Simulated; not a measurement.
# Bilayer T-CdBr2 in a field along the normal: induced dipole (PBEsol)

A gate puts a field across bilayer T-CdBr2. How large is the induced dipole, and what happens to the gap?

All values are computed: unnamed code, PBEsol, plane waves, no spin–orbit coupling; sawtooth field with a dipole correction, atoms held at their zero-field places, cell area 13.51 Å². The field is the one in the vacuum. Energy changes count from the zero-field run.

| field (V/Å) | dipole (e·Å) | energy change (meV) | gap on the path (eV) |
| --- | --- | --- | --- |
| 0.05 | 0.034 | -0.9 | 3.05 |
| 0.1 | ? | ? | ? |
| 0.2 | 0.137 | -13.7 | 2.91 |
| 0.3 | 0.205 | -30.8 | 2.79 |
| 0.4 | 0.274 | -54.7 | 2.66 |

**Fit.** A least-squares line through the shown values, as rounded, is dipole = 0.000 + 0.685 × field (V/Å); it misses them by 0.001 e·Å at most. The fit misses the rows by 0.000 e·Å on average, and their plain mean by 0.077 e·Å, so the fit does better. The slope is the electronic polarisability of the cell, α = 0.685 e·Å²/V. It also sets the energy, −αF²/2 for a sheet without a dipole of its own: -54.8 meV at 0.4 V/Å. From the weakest to the strongest field the gap on the path changes by -0.39 eV, since the field shifts the levels of one sheet against the other.

**The withheld row.** The prediction is 0.000 + 0.685 × (0.1) = 0.069 e·Å. The run gave dipole 0.068 e·Å, energy change -3.4 meV, gap on the path 3.01 eV. The miss in dipole is -0.001 e·Å, within the scatter of the fitted rows. The mean of the shown rows would have missed by -0.095 e·Å.

Ions don't move, so the lattice part of the screening is missing; semilocal functionals overestimate polarisabilities somewhat.

Measured cost of this study's runs, whether or not they are used above (CdBr2, 6 atoms, cutoff 420 eV), all on 4 threads of Arm Neoverse V1, shared host:

| run | level | k-mesh | runs | wall time |
| --- | --- | --- | --- | --- |
| relaxation of atoms | PBEsol+D3(BJ) | 6×6×1 | 1 | 6.2 s |
| SCF, states at listed k-points and DOS | PBEsol | 12×12×1 | 1 | 14 s |
| SCF and bands | PBEsol | 12×12×1 | 5 | 28 to 29 s each |
